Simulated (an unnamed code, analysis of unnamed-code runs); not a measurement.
# MgH2(100): segregation of In_Mg, part 2 of 2

Question: does neutral In_Mg prefer the (100) surface of MgH2 or the inside, and by how much? The same defect is put at one site in each of several layers from the top towards the middle of one slab. Model: a cell of 96 host atoms with 1 Mg taken out and 1 In put in.

unnamed code; plane-wave PAW DFT, PBE and HSE06; a slab with vacuum, neutral defects.

So far. Step 2 (The clean slab): On a dense mesh the slab's energy differs by under 1 meV an atom, so the sampling is kept; the layers are compared at one sampling, where most of this error should cancel, which was not tested. Step 3 (Does the supercell reconstruct?): Atoms end at most 0.01 Å from the small cell's positions, so the small cell's structure is at least a local minimum.

**5. Energies and states**

Level of this step: plane-wave PAW DFT, PBE, periodic cell with vacuum; single point of a neutral defect in a slab on the structure relaxed with PBE; PAW set soft_1 (unnamed code).

Single points on the relaxed structures give the energies, all at one sampling, and show where the defect's states lie.

layer1_M1.point.pbe/input.yaml

```yaml
crystal:
  lattice:
    - [9.791008, 0.0, 0.0]
    - [0.0, 10.785244, 0.0]
    - [0.0, 0.0, 22.0]
  atoms:
    - { symbol: Mg, position: [0.11687254, 0.06571095, 0.34638012] }
    - { symbol: Mg, position: [0.38044945, 0.16769266, 0.44819623] }
[... 27 atom lines left out ...]
    - { symbol: In, position: [0.37235398, 0.65766842, 0.67613096] }
[... 10 atom lines left out ...]
    - { symbol: H, position: [0.29490892, 0.5571139, 0.60161528] }
    - { symbol: H, position: [0.20224556, 0.70399539, 0.70766484] }
[... 3 atom lines left out ...]
    - { symbol: H, position: [0.46415988, 0.8095751, 0.70175853] }
    - { symbol: H, position: [0.29145919, 0.8061838, 0.61017501] }
[... 43 atom lines left out ...]
    - { symbol: H, position: [0.53506537, 0.69179297, 0.6013141] }
[... 4 atom lines left out ...]
    - { symbol: H, position: [0.71100112, 0.94528354, 0.50441558] }
basis:
  ecutwfc: 420
  xc_grid: 2
hamiltonian:
  xc: pbe
  pseudopotentials: { kind: paw, paw: { folder: soft_1 } }
kpoints:
  mp_grid: { grid: [2, 2, 1] }
magnetization:
  spin_polarized: true
  initial_magnetization: 1
  spin_locking: { lock_magnetization: hard }
scf:
  occupations: { method: fermi_dirac, width: 0.01 }
  max_iter: 100
output:
  forces: true
  eigenvalues: true
  eigenstates: { localisation: true }
  populations: true
checkpoint:
  write: "../layer1_M1.point.pbe.run"
  compress: false
  write_wavefunctions: false
  write_every: 100000
```

Run with:

```sh
$ dft run input.yaml --threads 32 --pin off --max-ram 84787MiB --backend cuda --events-out ev --progress --plain --runs-dir out --max-vram 78GiB
```

The program printed:

```text
[...]
Crystal: 96 atoms, lattice volume = 2323.165 Å³
Basis set: ecut = 420 eV, 45417 PW (Γ), exchange–correlation on 144×150×300 points (8 copies of the dense FFT grid, shifted against one another)
Bands: 290, of which v1, the nominal top of the filled ones, is band 194 counted from 1 (193 counted from 0)
[...]
spin=Collinear: Resta preconditioning applied to the charge; magnetization (m = ρ↑ − ρ↓) channel mixes plain (no charge-response kernel on spin).
SCF iter   2: F=—  HF=-66267.577567 eV  |F-HF|=—  |Δ(HF+E_count)|=    1.48e1  Δρ=1.78e-2 (↑1.77e-2 ↓1.78e-2)  dr2=3.11e1  dr2_m=3.38e-2  M=1.000 μB ∫|m|=1.055 μB  β_m=0.58  ethr=3.10e-3  ⟨swp⟩=2.0  Hψ [...]
[...]
SCF iter   8: F=—  HF=-66257.509388 eV  |F-HF|=—  |Δ(HF+E_count)|=   1.56e-3  Δρ=3.10e-6 (↑3.10e-6 ↓2.94e-6)  dr2=1.18e-6  dr2_m=1.42e-8  M=1.000 μB ∫|m|=1.073 μB  β_m=0.78  ethr=4.34e-9  ⟨swp⟩=2.0  H [...]
SCF iter   9: F=—  HF=-66257.509389 eV  |F-HF|=—  |Δ(HF+E_count)|=   1.11e-6  Δρ=7.03e-7 (↑7.02e-7 ↓7.03e-7)  dr2=7.38e-8  dr2_m=9.02e-10  M=1.000 μB ∫|m|=1.073 μB  β_m=0.76  ethr=2.58e-11  ⟨swp⟩=20.9 [...]
[...]
SCF 1 converged in 10 iterations: F = -66257.509389 eV  dr2 = 3.70e-9
[...]
SCF converged after 10 iterations
[...]
--- Löwdin populations: 96 sites ---
[...]
spilling = 0.007084 (of n_electrons = 387.000000)
[...]
```

It took 5.3 s on 1 × NVIDIA GB200 with 32 threads of Arm Neoverse V2, shared host; peak memory 3.2 GiB.

From eigenstates.tsv, first k-point; energies on the run's zero. The participation number counts the atoms that a state is spread over, of 96; bands count from 0.

```csv
spin,band,energy (eV),occupation,participation,largest share on,share
down,187,-3.092,1.00,19.3,H64,0.11
down,188,-3.072,1.00,37.5,H91,0.07
down,189,-2.650,1.00,10.6,H94,0.20
down,190,-2.594,1.00,16.2,H84,0.09
down,191,-2.528,1.00,15.4,H88,0.09
down,192,-2.506,1.00,8.9,H66,0.17
down,193,-0.396,0.00,6.1,In30,0.36
down,194,0.996,0.00,37.5,Mg27,0.05
down,195,1.125,0.00,52.9,Mg8,0.05
down,196,1.222,0.00,78.8,Mg52,0.02
down,197,1.309,0.00,43.6,Mg78,0.07
up,188,-3.084,1.00,24.4,H12,0.08
up,189,-2.724,1.00,7.5,H94,0.25
up,190,-2.597,1.00,14.9,H36,0.10
up,191,-2.529,1.00,16.1,H88,0.09
up,192,-2.522,1.00,8.7,H66,0.17
up,193,-1.021,1.00,5.6,In30,0.38
up,194,0.989,0.00,39.9,Mg27,0.05
up,195,1.108,0.00,56.5,Mg8,0.05
up,196,1.201,0.00,76.3,Mg78,0.03
up,197,1.259,0.00,57.1,Mg32,0.05
up,198,1.364,0.00,52.8,Mg31,0.04
```

Under PBE, periodic cell with vacuum at the first k-point of a 2×2×1 Γ-centred mesh, the highest filled state is spin up, spread over 6 of 96 atoms, and the lowest empty one, 0.62 eV above it, is spin down, spread over 6 of 96 atoms.

The largest moments in the atoms' spheres: H42 0.06, H46 0.05, H41 0.05, In30 0.04, H91 0.02, H93 0.01 μB.

Against the clean slab and Mg (hcp) and In (body-centred tetragonal):

```csv
layer,depth (Å),total moment (μB),formation energy (eV),against the deepest layer (eV)
1,1.02,1,1.98,-0.89
2,3.25,1,2.87,0.00
```

**6. The same structures under HSE06**

HSE06 on the same structures tests whether the order of the layers belongs to the functional.

layer1_M1.point.hse06/input.yaml, as its differences from layer1_M1.point.pbe/input.yaml of step 5:

```diff
@@ -24,3 +24,3 @@
 hamiltonian:
-  xc: pbe
+  xc: hse06
   pseudopotentials: { kind: paw, paw: { folder: soft_1 } }
@@ -41,3 +41,3 @@
 checkpoint:
-  write: "../layer1_M1.point.pbe.run"
+  write: "../layer1_M1.point.hse06.run"
   compress: false
```

The program printed:

```text
[...]
Crystal: 96 atoms, lattice volume = 2323.165 Å³
Basis set: ecut = 420 eV, 45417 PW (Γ), exchange–correlation on 144×150×300 points (8 copies of the dense FFT grid, shifted against one another)
Bands: 290, of which v1, the nominal top of the filled ones, is band 194 counted from 1 (193 counted from 0)
[...]
SCF iter   2: F=—  HF=-66265.393325 eV  |F-HF|=—  |Δ(HF+E_count)|=    1.70e1  Δρ=1.65e-2 (↑1.63e-2 ↓1.65e-2)  dr2=2.56e1  dr2_m=3.41e-2  M=1.000 μB ∫|m|=1.054 μB  β_m=0.52  ethr=1.88e-2  ⟨swp⟩=8.9  Hψ [...]
[...]
SCF iter   8: F=-66257.529724 eV  HF=-66257.529723 eV  |F-HF|=3.69e-7  |Δ(HF+E_count)|=   5.78e-5  Δρ=1.56e-5 (↑1.56e-5 ↓1.38e-5)  dr2=1.29e-5  dr2_m=1.98e-6  M=1.000 μB ∫|m|=1.072 μB  ethr=2.67e-8  ⟨ [...]
[...]
hybrid outer 1: dexx = +6.607e-2 eV, tail = 9.49e-4 eV
[...]
SCF 3 converged in 7 iterations: F = -66274.813882 eV  dr2 = 1.36e-10
[...]
SCF 4 converged in 3 iterations: F = -66274.813881 eV  dr2 = 7.77e-11
[...]
hybrid outer 3: dexx = +1.404e-9 eV, tail = 3.19e-10 eV, Δε = 3.95e-5 eV (about 3.17e-6 eV left of the loop's levels), ΔF = 1.51e-4 eV/Å (tail 3.91e-5)
[...]
--- Löwdin populations: 96 sites ---
[...]
spilling = 0.006803 (of n_electrons = 387.000000)
[...]
```

It took 67 s on 1 × NVIDIA GB200 with 32 threads; peak memory 7.2 GiB.

Against the clean slab; the energies still hold the atoms taken out or put in:

```csv
layer,depth (Å),total moment (μB),energy over the clean slab (eV),against the deepest layer (eV)
1,1.02,1,-3675.64,-1.02
2,3.25,1,-3674.62,0.00
```

The highest layer obtained now stands −1.02 eV from the deepest, against −0.89 eV before.

**7. Outcome**

```json
{"highest less deepest of the layers obtained (PBE)": "-0.89 eV", "layer of the lowest energy (PBE)": "1", "highest less deepest of the layers obtained (HSE06)": "-1.02 eV", "layer of the lowest energy (HSE06)": "1"}
```

**Reading.** Under PBE In_Mg is 0.89 eV lower in layer 1 than in layer 2, 3.2 Å down, so it segregates to the surface. At 600 K the Boltzmann factor between the best layer and the deepest is about 10^7 a site, entropy of vibration left out. The functionals give the same layer as lowest. The clean slab's gap at this sampling is 3.51 eV. Limits: neutral states alone; one site a layer, which need not be the same crystallographic site in every layer, at most four layers; one defect on one side of the slab, 9.8 Å from its images and with no dipole correction; the deepest layer of so thin a slab is not yet bulk, and the thickness was not varied; the in-plane lattice is the database's, not relaxed here; no adsorbates, no temperature.

[Logs are printed without paths, hosts, clocks, repeated set-up lines and the standing remarks that a program may print on its own settings, such as how far it seeks lower states.]

[Hosts, paths, dates, database ids (printed as entryN), source tags and the programs' standing remarks are cut or masked in the printed files.]

[Maps of the electrostatic potential energy from the unnamed code leave out the sawtooth potential of an applied field or a dipole correction, so their vacuum need not be flat.]
